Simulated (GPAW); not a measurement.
## RbCl (Fm-3m): how ε∞ follows the gap

The empty bands of RbCl (Fm-3m) are shifted up rigidly by Δ, and ε∞ is computed for each shift.

Symmetry: Fm-3m, No. 225, cubic system. Conventional cell: a = 6.548 Å, b = 6.548 Å, c = 6.548 Å, α = 90.00°, β = 90.00°, γ = 90.00°. Around Rb on site a lie 6 Cl at 3.27 Å. Cl on site b is surrounded by 6 Rb at 3.27 Å.

Method: GPAW 26.7.0, PBE, RPA, k-mesh 9×9×9, local fields up to 50 eV, Lorentzian half width 0.15 eV.

Launch of the response step: `OMP_NUM_THREADS=1 python df.py`. The series took 3.4 min in all, its band step included, on 1 thread of Arm Neoverse V1, with other jobs on the host.

```tsv
Δ (eV)	ε∞
0.00	?
0.40	2.159
0.80	2.123
1.20	2.089
1.60	2.058
2.00	2.028
```

With one effective transition at E₀ and fixed dipole strength, ε∞ − 1 = A/(E₀ + Δ), so 1/(ε∞ − 1) is linear in Δ.

Working, on the rows shown:

| x = Δ (eV) | y = 1/(ε∞ − 1) |
| --- | --- |
| 0.4 | 0.862813 |
| 0.8 | 0.890472 |
| 1.2 | 0.918274 |
| 1.6 | 0.94518 |
| 2 | 0.972763 |

Means: x̄ = 1.2, ȳ = 0.9179. Σ(x − x̄)(y − ȳ) = 0.1098, Σ(x − x̄)² = 1.6. Slope = 0.1098 / 1.6 = 0.06865; intercept = ȳ − slope · x̄ = 0.83552. Turned back into ε∞, the line misses the rows shown by at most 0.00044.

Question: Fill in the last column of the withheld row.

Answer: At x = 0 the line gives y = 0.83552, that is 2.197. The run gave 2.198, so the extrapolation is off by 0.0011, 0.7 % of the range in the table.

Refitted with all rows, the slope is 0.06894 and the intercept 0.8351. These give E₀ = intercept/slope = 12.1 eV, far above the least direct gap of 5.05 eV: most of the screening comes from transitions well over the edge. Over the first step ε∞ falls by 4 % per eV. The cell comes from an older database entry, whose edges can be off by a per cent or so. Excitons are left out; PBE gaps are as a rule too small. The values come from a sum over the points of one k-mesh and carry its error, which grows as the direct gap shrinks. Spin-orbit coupling is left out.

[Logs are printed without paths, hosts, clocks, repeated set-up lines and the standing remarks that a program may print on its own settings, such as how far it seeks lower states.]
